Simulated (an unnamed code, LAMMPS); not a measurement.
# Na+ FSI- in dimethoxyethane and ethylene carbonate and a fluorinated ether (TTE), from a frame at 390 K (144 atoms): geometry optimisation

How does Na+ FSI- in dimethoxyethane and ethylene carbonate and a fluorinated ether (TTE), from a frame at 390 K (144 atoms) relax, and what do bonds, charges and levels look like afterwards?

Main program and level: unnamed code; Kohn-Sham DFT, RPBE+D3(BJ), PAW (set soft_2), plane waves.

Most raw output is cut from this account.

**1. Set-up**

The cell holds 144 atoms: 36 F, 34 C, 22 O, 44 H, 2 N, 4 S and 2 Na. Its edges and angles: a = 12.540 Å, b = 12.540 Å, c = 12.540 Å, α = 90.0°, β = 90.0°, γ = 90.0°. 2 dimethoxyethane, 2 ethylene carbonate, 4 a fluorinated ether (TTE), 2 Na+, 2 FSI- placed at random, at 1.42 g/cm³; overlaps pushed apart, then 10 ps at 550 K with Joung-Cheatham ions (J. Phys. Chem. B 112, 9020 (2008)); MMFF94 bonds, angles, torsions, charges and radii (Halgren, J. Comput. Chem. 17, 490 (1996)) in harmonic and 12-6 forms; charges of ions scaled by 0.8. Snapshot after 30 ps at 390 K and fixed volume.

Limits known from the start: The network of contacts between molecules at the start is that of the classical potential that made the cell. The Brillouin zone is sampled at Γ only, in a cell whose shortest periodic width is 13 Å.

**2. Making the structure**

A classical potential supplies the starting structure, since it reaches far longer times than DFT.

This step: classical MD, Joung-Cheatham ions (J. Phys. Chem. B 112, 9020 (2008)); MMFF94 bonds, angles, torsions, charges and radii (Halgren, J. Comput. Chem. 17, 490 (1996)) in harmonic and 12-6 forms; charges of ions scaled by 0.8 (LAMMPS 22 Jul 2025 - Update 4).

The input, in.lmp:

```
# Na+ FSI- in dimethoxyethane and ethylene carbonate and a fluorinated ether (TTE)
units real
atom_style full
boundary p p p
bond_style harmonic
angle_style harmonic
dihedral_style opls
improper_style harmonic
special_bonds lj 0 0 0.5 coul 0 0 0.75
read_data data.lmp
neigh_modify delay 0 every 1 check yes one 4000
comm_modify cutoff 12.0
timestep 0.5
thermo_style custom step time temp pe press density
thermo_modify norm yes
# push overlapping molecules apart
pair_style soft 2.6
pair_coeff * * 0.0
variable a equal ramp(1,60)
fix ad all adapt 1 pair soft a * * v_a
velocity all create 550 650780 mom yes dist gaussian
fix lim all nve/limit 0.03
fix lan all langevin 550 550 50 650781 zero yes
thermo 1000
run 3000 post no
unfix ad
pair_style lj/cut/coul/long 9.0
pair_modify mix arithmetic tail yes
pair_coeff 1 1 0.0801 2.5590   # F
pair_coeff 2 2 0.0678 3.3680   # C
pair_coeff 3 3 0.0763 3.0430   # O
pair_coeff 4 4 0.0216 2.5400   # H
pair_coeff 5 5 0.0763 2.9870   # O
pair_coeff 6 6 0.0678 3.4070   # C
# [... 22 lines left out ...]
compute msd all msd com yes
thermo 7500
fix md all nvt temp 390 390 100
run 30000 post no
print "== T390: mean square displacement over the hold $(c_msd[4]:%.2f) A^2"
unfix md
uncompute msd
write_dump all custom T390.dump id type xs ys zs modify sort id
```

On the command line:

```sh
lmp -in in.lmp -log none -nocite
```

The input also reads data.lmp (atoms, bonds and types; not printed here).

**3. Single point at the start**

A single point comes first, to see the forces before anything moves.

The input, input.yaml:

```yaml
crystal:
  lattice:
    - [12.53961, 0.0, 0.0]
    - [0.0, 12.53961, 0.0]
    - [0.0, 0.0, 12.53961]
  atoms:
    - { symbol: F, position: [0.3991, 0.11157, 0.72147] }
    - { symbol: C, position: [0.42561, 0.03098, 0.64467] }
    - { symbol: F, position: [0.32724, 0.98239, 0.62286] }
    - { symbol: C, position: [0.51006, 0.94879, 0.6872] }
    - { symbol: F, position: [0.60005, 0.00407, 0.72432] }
    - { symbol: F, position: [0.53744, 0.87647, 0.61461] }
    - { symbol: O, position: [0.46612, 0.89624, 0.77975] }
    - { symbol: C, position: [0.54778, 0.84848, 0.84582] }
    - { symbol: C, position: [0.5198, 0.79836, 0.95546] }
    - { symbol: F, position: [0.61278, 0.75168, 0.98556] }
    - { symbol: F, position: [0.4541, 0.71402, 0.93666] }
    - { symbol: C, position: [0.46752, 0.87611, 0.03656] }
    - { symbol: F, position: [0.46125, 0.82669, 0.13472] }
    - { symbol: F, position: [0.53008, 0.96232, 0.04412] }
    - { symbol: H, position: [0.45713, 0.06859, 0.56952] }
    - { symbol: H, position: [0.58498, 0.78859, 0.79618] }
    - { symbol: H, position: [0.61383, 0.90713, 0.86214] }
    - { symbol: H, position: [0.38957, 0.89951, 0.01547] }
    - { symbol: F, position: [0.43166, 0.3084, 0.39551] }
    - { symbol: C, position: [0.4076, 0.21081, 0.35461] }
    - { symbol: F, position: [0.47843, 0.14368, 0.39912] }
    - { symbol: C, position: [0.41303, 0.21837, 0.23107] }
    - { symbol: F, position: [0.35661, 0.30273, 0.1976] }
    - { symbol: F, position: [0.36232, 0.13079, 0.18432] }
    - { symbol: O, position: [0.5168, 0.22067, 0.19166] }
    - { symbol: C, position: [0.52629, 0.26859, 0.09198] }
    - { symbol: C, position: [0.6417, 0.2943, 0.05912] }
    - { symbol: F, position: [0.6415, 0.36936, 0.98196] }
    - { symbol: F, position: [0.68654, 0.20311, 0.01637] }
    - { symbol: C, position: [0.70462, 0.32803, 0.15592] }
    - { symbol: F, position: [0.80445, 0.35912, 0.13151] }
    - { symbol: F, position: [0.6541, 0.40988, 0.2044] }
    [... 106 atom lines left out ...]
    - { symbol: S, position: [0.18736, 0.49051, 0.77344] }
    - { symbol: O, position: [0.08764, 0.53979, 0.8065] }
    - { symbol: O, position: [0.22479, 0.40447, 0.84142] }
    - { symbol: F, position: [0.25685, 0.58982, 0.81753] }
    - { symbol: Na, position: [0.94203, 0.62336, 0.72075] }
    - { symbol: Na, position: [0.28364, 0.21918, 0.83041] }
kpoints:
  mp_grid: { grid: [1, 1, 1] }
hamiltonian:
  xc: rpbe
  dispersion: d3bj
scf:
  occupations: { method: fixed }
output:
  forces: true
  stress: true
  populations: true
  dos:
    method: { smearing: { sigma: 0.15 } }
    de: 0.1
    projected: { site_lists: { C: [C], F: [F], H: [H], "N": ["N"], Na: [Na] } }
  eigenvalues: true
```

On the command line:

```sh
dft run input.yaml --threads 4 --pin off --max-ram 8192MiB --backend cpu --events-out ev --progress --plain --runs-dir out
```

The job ended after 11 s (4 threads of AMD EPYC 9R45, shared host; peak memory 2.9 GiB).

The run gave:

```yaml
free_energy: -58337.1219 eV
free_energy_per_atom: -405.1189 eV/atom
scf_cycles: 11
pressure: 1.994 GPa
r_m_s_force_component: 1.055 eV/Å
longest_force: 6.149 eV/Å
fermi_energy: 0.167 eV
spacing_of_highest_filled_and_lowest_empty_level: 3.667 eV
spilling_of_the_projection: 0.01248
```

The r.m.s. force component of 1.1 eV/Å and the pressure of 2.0 GPa set the starting point.

Length of the force by element:

```
element  coordination  atoms  mean length of the force (eV/Å)  spread  least  most
      C           all     34                             2.05   0.947  0.412  4.24
      F           all     36                             1.21   0.582  0.139  2.70
      H           all     44                             1.05   0.445  0.116  2.20
      N           all      2                             1.73   0.384   1.35  2.11
     Na           all      2                            0.737   0.301  0.436  1.04
      O           all     22                             1.71   0.883  0.568  3.65
      S           all      4                             4.79    1.06   3.60  6.15
```

**4. Cell and atoms relaxed**

The cell is relaxed with the atoms, since the starting lattice needn't suit this functional.

input.yaml, the sections that differ from step 3:

```yaml
output:
  forces: true
relax:
  f_tol: 0.03
  max_steps: 200
  cell: {}
# crystal, kpoints, hamiltonian, scf: as in step 3
```

Elapsed: 13 min, on 4 threads; peak memory 2.6 GiB.

The steps of the relaxation (22 of 118):

```
step  energy less that of the first step (eV)  largest force component (eV/Å)  pressure (GPa)  volume (Å³)
   1                                   0.0000                          4.4883            1.99      1971.75
   7                                  -9.2304                          0.2851           -0.04      2012.05
  12                                  -9.7085                          0.2530            0.02      1986.95
  18                                  -9.9143                          0.6432            0.34      1963.26
  23                                 -10.0964                          0.4279           -0.07      1962.64
  29                                 -10.2519                          0.3577           -0.19      1951.39
  34                                 -10.3497                          0.1845           -0.16      1944.76
  40                                 -10.3916                          0.1088           -0.01      1942.75
  46                                 -10.4183                          0.7289           -0.25      1940.69
  51                                 -10.4790                          0.0654           -0.02      1935.12
  57                                 -10.5331                          0.1025            0.00      1934.87
  62                                 -10.5862                          0.1673            0.01      1926.81
  68                                 -10.6307                          0.1308           -0.09      1927.21
  73                                 -10.6575                          0.2242           -0.06      1925.04
  79                                 -10.6675                          0.1011           -0.06      1926.18
  85                                 -10.6770                          0.0600            0.00      1925.52
  90                                 -10.7047                          0.0754           -0.04      1919.16
  96                                 -10.6997                          0.0388           -0.03      1901.16
101*                                 -10.6756                          0.0141           -0.04      1895.30
 107                                 -10.7403                          0.0523           -0.01      1879.36
 112                                 -10.7487                          0.0582            0.01      1877.67
118*                                 -10.7261                          0.0234           -0.01      1870.80
```

Relaxation steps marked * repeat the geometry before them on a plane-wave basis chosen anew for their cell, so energy and pressure can jump there. Other such steps can lie between the rows shown. Relaxation steps 18, 25, 31, 46, 56, 62, 79 were tried and not accepted.

```
     cell as run  before   after  change
           a (Å)  12.540  12.743  +1.6 %
           b (Å)  12.540  11.861  -5.4 %
           c (Å)  12.540  12.447  -0.7 %
           α (°)   90.00   87.75  -2.5 %
           β (°)   90.00   92.42  +2.7 %
           γ (°)   90.00   85.05  -5.5 %
volume (Å³/atom)   13.69   12.99  -5.1 %
```

The atoms that moved most (Å, as changes of fractional coordinates times the final cell):

```
atom      dx      dy      dz  length
 F32  -0.550   0.091  -3.348   3.394
 F10  -1.773  -1.748   1.233   2.778
 H53  -0.478   0.411  -2.669   2.743
 F39  -2.200  -1.608   0.119   2.727
 F42  -2.443  -0.542   0.733   2.608
 H51  -2.403  -0.857   0.520   2.604
 H35   0.746  -1.474  -2.001   2.595
O127   1.373   1.908  -1.010   2.558
```

The relaxation changed the energy by -74.5 meV/atom, and atoms moved by 1.7 Å r.m.s., 3.4 Å at most.

**5. Local order after relaxation**

Bonds before and after, by the cutoffs listed below:

```
pair  bonds before  bonds after  mean before (Å)  mean after (Å)  spread before (Å)  spread after (Å)
 H-C            44           44            1.104           1.097              0.031             0.003
 F-C            32           32            1.368           1.376              0.028             0.007
 F-S             4            4            1.594           1.610              0.016             0.010
F-Na             2            1            2.399           2.531              0.006             0.000
 C-C            16           16            1.523           1.539              0.036             0.013
 C-O            26           26            1.398           1.399              0.068             0.067
 O-S             8            8            1.448           1.449              0.020             0.004
O-Na             9           10            2.442           2.387              0.242             0.074
 S-N             4            4            1.568           1.594              0.028             0.003
```

Density 1.50 g/cm³, 12.99 Å³ an atom.

Pair distribution functions g(r), in bins of 0.2 Å:

```
r (Å)  total   H-H   H-F    H-C   H-O   H-S   H-N
 1.00   1.93  0.00  0.00  13.35  0.00  0.00  0.00
 1.20   0.83  0.00  0.00   5.10  0.00  0.00  0.00
 1.40   2.36  0.00  0.00   0.00  0.00  0.00  0.00
 1.60   0.71  0.00  0.00   0.00  0.00  0.00  0.00
 1.80   0.55  5.83  0.00   0.00  0.00  0.00  0.00
 2.00   0.81  0.00  1.83   0.00  5.60  0.00  0.00
 2.20   1.06  0.17  0.00   3.34  0.85  0.00  0.00
 2.40   1.44  1.87  0.47   0.16  0.28  0.00  0.00
 2.60   0.98  1.16  2.61   1.02  1.58  0.00  0.00
 2.80   0.91  0.57  1.03   1.27  1.29  0.00  1.02
 3.00   0.71  1.34  0.90   0.67  0.94  0.00  1.91
 3.20   0.82  0.99  1.01   0.76  0.90  0.83  0.84
 3.40   0.94  0.94  1.08   0.98  0.89  1.09  0.74
 3.60   0.92  1.13  0.76   0.58  0.23  1.98  0.00
 3.80   0.84  0.86  0.65   1.06  0.65  0.59  1.14
 4.00   0.90  0.91  0.73   0.93  1.16  1.30  1.58
 4.20   0.94  1.08  0.67   0.76  1.27  1.95  0.47
 4.40   0.90  0.67  0.87   0.93  0.80  0.65  0.85
 4.60   1.14  1.39  1.18   1.20  0.87  1.37  0.81
 4.80   1.11  1.24  1.26   1.02  1.30  0.36  1.47
 5.00   1.03  0.92  1.00   1.06  0.93  1.35  1.39
 5.20   1.10  0.88  0.99   1.08  1.31  1.56  1.25
 5.40   1.06  1.22  0.85   0.90  1.23  0.87  1.15
 5.60   1.07  0.99  1.09   1.16  0.98  1.35  0.27
 5.80   1.00  0.92  0.95   0.84  0.85  0.76  1.02
```

Bonds by pair of elements; cutoffs follow the first minimum of g(r), held within bounds set by covalent radii, and pairs that aren't listed don't count as bonded:

```
pair A-B  cutoff (Å)  bonds  mean length (Å)  spread (Å)  shortest (Å)  B about A  A about B
     H-C        1.34     44             1.10       0.003          1.09          1       1.29
     F-C        1.62     32             1.38       0.007          1.36      0.889      0.941
     F-S        1.98      4             1.61        0.01           1.6      0.111          1
    F-Na        2.93      1             2.53           0          2.53      0.028        0.5
     C-C        1.85     16             1.54       0.013          1.51      0.941      0.941
     C-O        1.73     26             1.40       0.067          1.22      0.765       1.18
     O-S        1.88      8             1.45       0.004          1.44      0.364          2
    O-Na        2.98     10             2.39       0.074          2.32      0.455          5
     S-N        1.98      4             1.59       0.003          1.59          1          2
    N-Na        3.12      1             2.99           0          2.99        0.5        0.5
```

How many atoms have how many bonded neighbours:

```
element  mean   1   2  3   4  6
      C  3.94   0   0  2  32  0
      F  1.03  35   1  0   0  0
      H     1  44   0  0   0  0
      N   2.5   0   1  1   0  0
     Na     6   0   0  0   0  2
      O     2   2  18  2   0  0
      S     4   0   0  0   4  0
```

Bond angles, per cent of each kind in bins of 5°:

```
angle (°)  C-C-F  H-C-O  C-C-H  H-C-H  O-Na-O
    70–75    0.0    0.0    0.0    0.0     4.8
    75–80    0.0    0.0    0.0    0.0     0.0
    80–85    0.0    0.0    0.0    0.0    19.0
    85–90    0.0    0.0    0.0    0.0    14.3
    90–95    0.0    0.0    0.0    0.0     9.5
   95–100    0.0    0.0    0.0    0.0     9.5
  100–105    0.0    2.8    0.0    0.0    14.3
  105–110   80.0   52.8   40.6   70.8     4.8
  110–115   20.0   44.4   59.4   29.2     0.0
  115–120    0.0    0.0    0.0    0.0     0.0
  120–125    0.0    0.0    0.0    0.0     0.0
  125–130    0.0    0.0    0.0    0.0     9.5
  130–135    0.0    0.0    0.0    0.0     0.0
  135–140    0.0    0.0    0.0    0.0     0.0
  140–145    0.0    0.0    0.0    0.0     0.0
  145–150    0.0    0.0    0.0    0.0     0.0
  150–155    0.0    0.0    0.0    0.0     0.0
  155–160    0.0    0.0    0.0    0.0     4.8
  160–165    0.0    0.0    0.0    0.0     4.8
  165–170    0.0    0.0    0.0    0.0     0.0
  170–175    0.0    0.0    0.0    0.0     0.0
  175–180    0.0    0.0    0.0    0.0     4.8
```

Bond angles (no mean is given where the spread exceeds 20°):

```
 angle  count  mean (°)  spread (°)
 C-C-F     40       109         1.4
 H-C-O     36       109         2.1
 C-C-H     32       111         1.8
 H-C-H     24       110         0.8
O-Na-O     21         -           -
```

Bond length by coordination (bonds to H left out):

```
element  coordination  atoms  mean bond length (Å)
      C             3      2                  1.31
      C             4     32                  1.45
      F             1     35                  1.40
      F             2      1                  1.96
      N             2      1                  1.59
      N             3      1                  2.06
      O             1      2                  1.44
      O             2     18                  1.63
      O             3      2                  1.74
```

Rings of the network by King's shortest-path rule, up to 12 atoms, one path for each pair of neighbours; H, halogens, alkali and alkaline-earth atoms are left out, and the last column divides by all other atoms, bonded or not:

```
ring size (atoms)  rings  per network atom
                5      2             0.032
```

With the cutoffs above, 94 % of C atoms have 4, 97 % of F atoms have 1, all H atoms have 1 and 50 % of N atoms have 2 and as many 3 bonded neighbours. The C-C-F angle averages 109° with a spread of 1.4°. All rings counted have 5 atoms.

[end of part 1 of 2]

[Logs are printed without paths, hosts, clocks, repeated set-up lines and the standing remarks that a program may print on its own settings, such as how far it seeks lower states.]

[Hosts, paths, dates, database ids (printed as entryN), source tags and the programs' standing remarks are cut or masked in the printed files.]

[The MMFF94 radii named for the starting cell were scaled by 0.96; in molecules described by MMFF94, hydrogen bound to N, O or S took a small fixed 12-6 site in their place.]
